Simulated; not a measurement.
## Be_Sr (0) in a 54-atom cell of SrO (Fm-3m)

Wanted: the geometry of Be_Sr at charge 0 in SrO (Fm-3m), and the states that it brings. We take a cell of 54 host atoms with 1 Sr taken out and 1 Be put in.

Program: an electronic-structure code. Level of theory: plane-wave PAW DFT, r2SCAN and PBEsol; relaxation and single points of a defect supercell. Results are calculated unless marked as measured.

Most raw output is cut from this account.

### Step 1. The structure

The cell holds 54 atoms: 26 Sr, 27 O and 1 Be. Its edges and angles: a = 10.947 Å, b = 10.947 Å, c = 10.947 Å, α = 60.0°, β = 60.0°, γ = 60.0°. It derives from SrO (space group Fm-3m). Nearest the centre at fractional (0.500, 0.500, 0.500): Be27 at 0.00 Å, O30 at 2.58 Å, O36 at 2.58 Å, O52 at 2.58 Å, O48 at 2.58 Å, O46 at 2.58 Å, O34 at 2.58 Å, Sr11 at 3.65 Å.

Structure file:

```xyz
54
Lattice="0.0000 7.7404 7.7404 7.7404 0.0000 7.7404 7.7404 7.7404 0.0000" Properties=species:S:1:pos:R:3 pbc="T T T"
Sr    2.5801    2.5801    2.5801
O     0.0000    0.0000    0.0000
Sr    5.1603    5.1603    2.5801
O     2.5801    2.5801    0.0000
Sr    7.7404    7.7404    2.5801
O     5.1603    5.1603    0.0000
Sr    5.1603    2.5801    5.1603
O     2.5801    0.0000    2.5801
Sr    7.7404    5.1603    5.1603
O     5.1603    2.5801    2.5801
Sr   10.3205    7.7404    5.1603
O     7.7404    5.1603    2.5801
Sr    7.7404    2.5801    7.7404
O     5.1603    0.0000    5.1603
Sr   10.3205    5.1603    7.7404
O     7.7404    2.5801    5.1603
Sr   12.9007    7.7404    7.7404
O    10.3205    5.1603    5.1603
Sr    2.5801    5.1603    5.1603
O     0.0000    2.5801    2.5801
Sr    5.1603    7.7404    5.1603
O     2.5801    5.1603    2.5801
Sr    7.7404   10.3205    5.1603
O     5.1603    7.7404    2.5801
Sr    5.1603    5.1603    7.7404
O     2.5801    2.5801    5.1603
Be    7.7404    7.7404    7.7404
O     5.1603    5.1603    5.1603
Sr   10.3205   10.3205    7.7404
O     7.7404    7.7404    5.1603
Sr    7.7404    5.1603   10.3205
O     5.1603    2.5801    7.7404
Sr   10.3205    7.7404   10.3205
O     7.7404    5.1603    7.7404
Sr   12.9007   10.3205   10.3205
O    10.3205    7.7404    7.7404
Sr    2.5801    7.7404    7.7404
O     0.0000    5.1603    5.1603
Sr    5.1603   10.3205    7.7404
O     2.5801    7.7404    5.1603
Sr    7.7404   12.9007    7.7404
O     5.1603   10.3205    5.1603
Sr    5.1603    7.7404   10.3205
O     2.5801    5.1603    7.7404
Sr    7.7404   10.3205   10.3205
O     5.1603    7.7404    7.7404
Sr   10.3205   12.9007   10.3205
O     7.7404   10.3205    7.7404
Sr    7.7404    7.7404   12.9007
O     5.1603    5.1603   10.3205
Sr   10.3205   10.3205   12.9007
O     7.7404    7.7404   10.3205
Sr   12.9007   12.9007   12.9007
O    10.3205   10.3205   10.3205
```

The host's dielectric constants go in as inputs: 3.86 for the electrons alone, 21.43 with the ions, computed on the host (DFPT, PBEsol, on the r2SCAN cell), and a cell off the functional's own equilibrium shifts the ionic part.

The cell's shortest repeat is 10.9 Å.

### Step 2. Geometry, r2SCAN

Each atom starts 0.05 Å or so off its site in a random direction: a symmetric start keeps its symmetry, and would miss off-centre moves and Jahn–Teller distortions. Forces are taken at one point at (¼, ¼, ¼).

Contents of q0.relax/input.yaml:

```yaml
crystal:
  lattice:
    - [0.0, 2.58013597, 2.58013597]
    - [2.58013597, 0.0, 2.58013597]
    - [2.58013597, 2.58013597, 0.0]
  atoms:
    - { symbol: Sr, position: [0.5, 0.5, 0.5] }
    - { symbol: O, position: [0.0, 0.0, 0.0] }
  supercell: [3, 3, 3]
  defects: [{ substitution: { at: 26, symbol: Be } }]
basis:
  ecutwfc: 500
  xc_grid: 2
hamiltonian:
  xc: r2scan
  pseudopotentials: { kind: paw, paw: { folder: soft_1 } }
kpoints:
  mp_grid: { grid: [1, 1, 1], shift: [0.25, 0.25, 0.25] }
scf:
  occupations: { method: fixed }
  max_iter: 80
output:
  forces: true
  charged_corrections: { epsilon: 3.86, static_epsilon: 21.43 }
relax:
  f_tol: 0.02
  max_steps: 80
  random_displacement: { amplitude: 0.05, seed: 9896 }
checkpoint:
  write: "../q0.relax.run"
  compress: false
  write_wavefunctions: true
  write_every: 100000
```

The run is started by

```
> dft run input.yaml --threads 4 --pin off --max-ram 15073MiB --backend cpu --events-out ev --progress --plain --runs-dir out
```

The job ended after 3.9 min (4 threads of Arm Neoverse V1, shared host; peak memory 2.2 GiB).

The steps of the relaxation:

| step | energy less that of the first step (eV) | largest force component (eV/Å) |
| --- | --- | --- |
| 1 | 0.0000 | 0.8027 |
| 2 | -0.5943 | 1.1020 |
| 3 | -1.1356 | 1.0495 |
| 4 | -1.6635 | 1.5435 |
| 5 | -2.3160 | 1.1286 |
| 6 | -2.9370 | 2.0726 |
| 7 | -3.5944 | 0.8937 |
| 8 | -3.9480 | 0.7727 |
| 9 | -4.2974 | 0.6459 |
| 10 | -4.4167 | 0.2384 |
| 11 | -4.4305 | 0.0223 |
| 12 | -4.4308 | 0.0031 |

The atoms that moved most (Å, from the sites as typed, ahead of the random displacement, the mean shift of all atoms taken out):

| atom | dx | dy | dz | length |
| --- | --- | --- | --- | --- |
| Be27 | 0.649 | 0.649 | -0.649 | 1.124 |
| O36 | -0.471 | 0.136 | -0.138 | 0.510 |
| O48 | 0.136 | -0.471 | -0.138 | 0.510 |
| O30 | 0.138 | 0.138 | 0.470 | 0.509 |
| O52 | -0.022 | -0.022 | 0.257 | 0.259 |
| O34 | -0.022 | -0.256 | 0.022 | 0.258 |
| O46 | -0.256 | -0.022 | 0.022 | 0.258 |
| O2 | -0.094 | -0.094 | 0.094 | 0.163 |

The largest force component ends at 0.0031 eV/Å, within the tolerance of 0.02 eV/Å. The energy fell by 4.43 eV, counted from the randomly displaced start.

Neighbours of Be27 at the end:

| atom | distance (Å) |
| --- | --- |
| O48 | 1.630 |
| O36 | 1.630 |
| O30 | 1.630 |
| Sr23 | 2.889 |
| Sr11 | 2.889 |
| Sr29 | 2.889 |
| O26 | 3.416 |
| O46 | 3.612 |
| O34 | 3.612 |
| O52 | 3.612 |

### Step 3. Single point

The relaxed structure is kept and the sampling changed to a 2×2×2 shifted mesh. This run also reports how far each state near the gap is spread.

The sampling is now a 2×2×2 shifted mesh.

Contents of q0.point/input.yaml:

```yaml
crystal:
  checkpoint: "../q0.relax.run"
  host: checkpoint
basis:
  ecutwfc: 500
  xc_grid: 2
hamiltonian:
  xc: r2scan
  pseudopotentials: { kind: paw, paw: { folder: soft_1 } }
kpoints:
  mp_grid: { grid: [2, 2, 2], shift: [0.5, 0.5, 0.5] }
scf:
  occupations: { method: fermi_dirac, width: 0.01 }
  max_iter: 80
output:
  forces: true
  eigenvalues: true
  charged_corrections:
    epsilon: 3.86
    static_epsilon: 21.43
    defect_position: [0.5, 0.5, 0.5]
  eigenstates: { localisation: true }
  populations: true
  band_densities: [{ bands: [v1, v1] }, { bands: [c1, c1] }]
  write_density: true
  write_potential: true
  volumetric_format: npy
  elf: true
checkpoint:
  read: "../q0.relax.run"
  write: "../q0.point.run"
  compress: false
  write_wavefunctions: false
  write_every: 100000
```

The job ended after 2.5 min (4 threads; peak memory 5.6 GiB; 9.5 min of CPU time).

Under r2SCAN at a 2×2×2 shifted mesh the largest force component on this structure is 0.02 eV/Å.

States next to the filling edge at the first k-point, on the run's own zero (eigenstates.tsv). The participation number counts the atoms that a state is spread over, of 54; bands count from 0.

| spin | band | energy (eV) | occupation | participation | largest share on | share |
| --- | --- | --- | --- | --- | --- | --- |
| both | 206 | 7.053 | 2.00 | 23.7 | O46 | 0.08 |
| both | 207 | 7.083 | 2.00 | 22.4 | O46 | 0.09 |
| both | 208 | 7.103 | 2.00 | 23.3 | O6 | 0.08 |
| both | 209 | 7.111 | 2.00 | 25.0 | O52 | 0.09 |
| both | 210 | 7.207 | 2.00 | 5.8 | O34 | 0.29 |
| both | 211 | 7.216 | 2.00 | 5.5 | O52 | 0.39 |
| both | 212 | 11.563 | 0.00 | 47.3 | Sr5 | 0.03 |
| both | 213 | 11.579 | 0.00 | 46.5 | Sr17 | 0.03 |
| both | 214 | 11.596 | 0.00 | 46.3 | Sr5 | 0.03 |
| both | 215 | 11.852 | 0.00 | 50.1 | Sr17 | 0.03 |
| both | 216 | 12.003 | 0.00 | 45.0 | Sr17 | 0.04 |

Under r2SCAN at the first k-point of a 2×2×2 shifted mesh, the highest filled state is spread over 5 of 54 atoms, and the lowest empty one, 4.35 eV above it, is spread over 47 of 54 atoms.

Valence electrons by atom (Löwdin), nearest atoms first, with the excess over far atoms of the same element, which can also hold differences between inequivalent host sites (the log counts sites from 0):

| atom | distance from the centre (Å) | electrons | excess |
| --- | --- | --- | --- |
| Be27 | 1.13 | 0.456 | - |
| O36 | 2.12 | 7.372 | -0.002 |
| O30 | 2.12 | 7.372 | -0.002 |
| O48 | 2.12 | 7.372 | -0.002 |
| O34 | 2.83 | 7.384 | 0.011 |
| O52 | 2.83 | 7.384 | 0.011 |
| O46 | 2.83 | 7.384 | 0.011 |
| Sr31 | 3.54 | 8.327 | -0.004 |

Smooth density of the highest filled band in the ac plane at fractional y = 0.500, through the centre, with atoms of Sr and Be within 0.45 Å of it.

Ten steps, logarithmic in the rise over the least value, from '_' (0.01 × 1e-3 Å⁻³) to '@' (2.87 × 1e-3 Å⁻³), each cell a mean:
```
....::....______________..::..__..--====--..______..::--====--
....--====::____________..--::____::--==--::______....::------
....==****==::__........::==++::::::::--::::..__..::......::::
____--++++--::..::--==--::--==::==++::......____........______
____..----::--::--==++++++--::__--++--..__________....::..____
__________..::::::==**##**++::__..::..____________..::::..____
__________..::::::::++**##**==..::::....__________..::--::..__
..______....::----------==++==----====--::..____....--======--
--..__......::--========--========++++==--::....__..::==++**++
++::::--::::::::--============--==++++==--::::::::--..--++****
++--==##**--==--------====------::--====------====**##==--++**
----==##%%++****++++**++==--::....::==++++++++++**++%%%%++----
....--++##==++**++##%%%%##**==::..--++**##%%##******++##**==::
::..::--==..==++--**%%@@@@%%##++--==++##%%@@@@%%++==++--------
--::::----....::..==##@@@@@@%%##******##%%@@@@@@##==::--....::
::::..::::::......::++##@@@@%%%%##%%%%%%%%%%@@%%##++::::..__..
......__..............==**######%%%%@@@@%%%%####**==........__
______________......::..::======**##@@@@@@%%******++::::....__
________________......::--++++++++++**####**++**%%##++::......
......::::__::::..........==**++****========--**##**==++--....
----::::--..::--::::::::::==##%%##**++--......--==::##@@##==--
====--::....__....::--------++##%%**--....________..**%%##++==
--==--::__________..::--==----==++++--..__________..--++++==--
::----::..____________::----::..::----::..________..::--==--::
```
Columns run along a (10.9 Å), rows up along c (10.9 Å). Atoms in or near the plane, at fractional coordinates: Sr at (0.16, 0.17), Sr at (0.17, 0.50), Sr at (0.16, 0.84), Sr at (0.50, 0.18), Be at (0.46, 0.63), Sr at (0.50, 0.84), Sr at (0.82, 0.18), Sr at (0.82, 0.50), Sr at (0.83, 0.83).

Smooth density of the lowest empty band in the ac plane at fractional y = 0.500, through the centre, with atoms of Sr and Be within 0.45 Å of it.

Ten steps, logarithmic in the rise over the least value, from '0' (0.03 × 1e-3 Å⁻³) to '9' (5.87 × 1e-3 Å⁻³), each cell a mean:
```
7777888887788887888888778887777
7777898887788887888888888888888
8886689987788975788889998888888
8888448987778984588888999348988
8889978987777899888888888868998
8888998877666788998888888999999
8888887765566666778888888888888
8888877654455655566778888888777
7889887654333444445677898887777
7789997654322233334557899987777
7789998765321222222346799998777
7789857876432101001345788479877
7778876887643200001245688768887
7777899998765422112245678999987
7777788988776544443445677899987
7777788887777765555555677788888
8888888777778877777776677888888
8899998777778887888888778888888
8999888887778886898888886789888
8899627988888983588888887358988
8888877999889998788877889868988
8888899999998888898777788998888
7777888888888888888877778888777
7777788877888887888877777777777
```
Columns run along a (10.9 Å), rows up along c (10.9 Å). Atoms in or near the plane, at fractional coordinates: Sr at (0.16, 0.17), Sr at (0.17, 0.50), Sr at (0.16, 0.84), Sr at (0.50, 0.18), Be at (0.46, 0.63), Sr at (0.50, 0.84), Sr at (0.82, 0.18), Sr at (0.82, 0.50), Sr at (0.83, 0.83).

ELF in the ac plane at fractional y = 0.500, through the centre, with atoms of Sr and Be within 0.45 Å of it. It is the smooth field of the valence electrons, not physical close to the nuclei.

Ten even steps from '_' (0.01) to '@' (0.85), each cell a mean:
```
__..::--::______..______..----..____....______......____....__
__--%%@@@@##--__....__..**@@@@%%++..__..____--##%%%%++..__..__
__==@@@@##%%@@++______..##@@%%##@@##::______++@@@@%%@@%%--____
__::%%@@--..##@@==______==@@**..==@@##..____--@@%%----%%%%::__
____--%%%%**##@@**______..++@@##**@@@@--______++@@##==##@@**__
__..__::**@@@@@@++__..==--..--##@@@@%%--____..__==%%@@@@@@**..
__....____::----..__::++**==....::----..__..::..__..==**++--__
____________________..--****--..______________________________
______....____..::::::..::--::....::--..______....______....__
__..++%%%%##--__..----::..______..--==--____==%%%%##==____....
__..##@@@@%%@@**....::--::..____..::--::____##@@@@%%@@##..____
____++@@**::++@@**____......______......____++@@##::==@@##..__
____..##@@++++@@@@--________________________..##@@**==%%@@==__
__..__..**@@@@@@@@==__________________________..++@@@@@@@@++__
__....____::++**==..______________________________::==**++::__
______________________________________________________________
____..::..______....____..----..____________::----..____....__
__::##@@@@##--__....__..**@@@@@@**..______..**@@@@%%++..__....
__--@@@@##%%@@++______..##@@%%##@@%%::____..##@@%%##@@%%::____
__..##@@==..##@@==______==@@##..--@@##..____==@@##..--@@##::__
____--%%%%++**@@%%..______**@@##**@@@@==______++@@##**@@@@==__
__..__::**@@@@@@##..________==%%@@@@%%==________--##@@@@%%==__
__....____::==++--____....____..--==--..____....__..--==--..__
______________________________________________________________
```
Columns run along a (10.9 Å), rows up along c (10.9 Å). Atoms in or near the plane, at fractional coordinates: Sr at (0.16, 0.17), Sr at (0.17, 0.50), Sr at (0.16, 0.84), Sr at (0.50, 0.18), Be at (0.46, 0.63), Sr at (0.50, 0.84), Sr at (0.82, 0.18), Sr at (0.82, 0.50), Sr at (0.83, 0.83).

### Step 4. Single point on the relaxed structure, PBEsol

PBEsol on the same structure is run to see how far the result rests on the functional, though not on the errors that semilocal functionals share; the sampling changes too, to one point at (¼, ¼, ¼), so differences hold both changes.

The sampling is now one point at (¼, ¼, ¼).

Contents of q0.pbesol/input.yaml:

```yaml
crystal:
  checkpoint: "../q0.relax.run"
  host: checkpoint
basis:
  ecutwfc: 420
  xc_grid: 2
hamiltonian:
  xc: pbesol
  pseudopotentials: { kind: paw, paw: { folder: soft_1 }, xc_functional: pbe }
kpoints:
  mp_grid: { grid: [1, 1, 1], shift: [0.25, 0.25, 0.25] }
scf:
  occupations: { method: fermi_dirac, width: 0.01 }
  max_iter: 80
output:
  forces: true
  eigenvalues: true
  charged_corrections:
    epsilon: 3.86
    static_epsilon: 21.43
    defect_position: [0.5, 0.5, 0.5]
checkpoint:
  write: "../q0.pbesol.run"
  compress: false
  write_wavefunctions: false
  write_every: 100000
```

Wall time 22 s (4 threads); peak memory 1.5 GiB; 85 s of CPU time.

Under PBEsol at one point at (¼, ¼, ¼) the largest force component on this structure is 0.09 eV/Å. Filled and empty levels lie 3.76 eV apart, against 4.34 eV under r2SCAN at the same k-points.

From the caveats of place-levels on the r2SCAN run of this state at a 2×2×2 shifted mesh, each cut to its opening words:

- charge 0: its alignment with the host at atomic sites is doubtful: the cell is too small to show whether the defect's potential has decayed: take a larger one
- charge 0: the far atoms show a dipole or second moment of the defect's charge, for which the correction takes or leaves out 0.183 eV: further moments aren't read, and [...]

### Step 5. Outcome

- charge: 0
- total moment: none, the run has no spin polarisation
- energy gained in the first finished relaxation of this state as set up: 4.43 eV, from the randomly displaced start
- largest displacement from the ideal sites (r2SCAN): 1.12 Å
- neighbours of Be27 (r2SCAN): O 1.63, O 1.63, O 1.63, Sr 2.89, Sr 2.89, Sr 2.89 Å
- move of Be27 off its site: 1.12 Å
- highest filled state at the first k-point: spread over 5 of 54 atoms
- lowest empty state at the first k-point: 4.35 eV above it, spread over 47 of 54 atoms

What this shows: At charge 0 the cell relaxes by 4.43 eV from its start (a figure that depends in part on that start) in its first finished relaxation; after the last one (r2SCAN) atoms stand up to 1.12 Å from the ideal sites; at the first k-point the highest filled state is spread over 5 of 54 atoms and the lowest empty one lies 4.35 eV above it. place-levels (r2SCAN) holds charge 0 at 0 μB, and puts (+1/0) at 0.00 eV (with band filling) and (0/−1) at 4.63 eV (with band filling) above the valence top, with a gap of 3.80 eV. The energy fell by 4.431 eV from the randomly displaced start; against the sites as typed, Be27 ends farthest off, by 1.12 Å, once the mean shift is taken out. Be27 ends 1.13 Å from where it was put, so the defect's name tells the start alone. Keep in mind: r2SCAN makes the gap too small and tends to spread out bound carriers.

[Logs are printed without paths, hosts, clocks, repeated set-up lines and the standing remarks that a program may print on its own settings, such as how far it seeks lower states.]

[Hosts, paths, dates, database ids (printed as entryN), source tags and the programs' standing remarks are cut or masked in the printed files.]

[A defect's name tells the site on which it was built; relaxed atoms can leave that site.]

[For some hosts the program warned that the k-mesh of the response run may be too coarse for force constants and the static dielectric constant; such warnings are not shown here.]
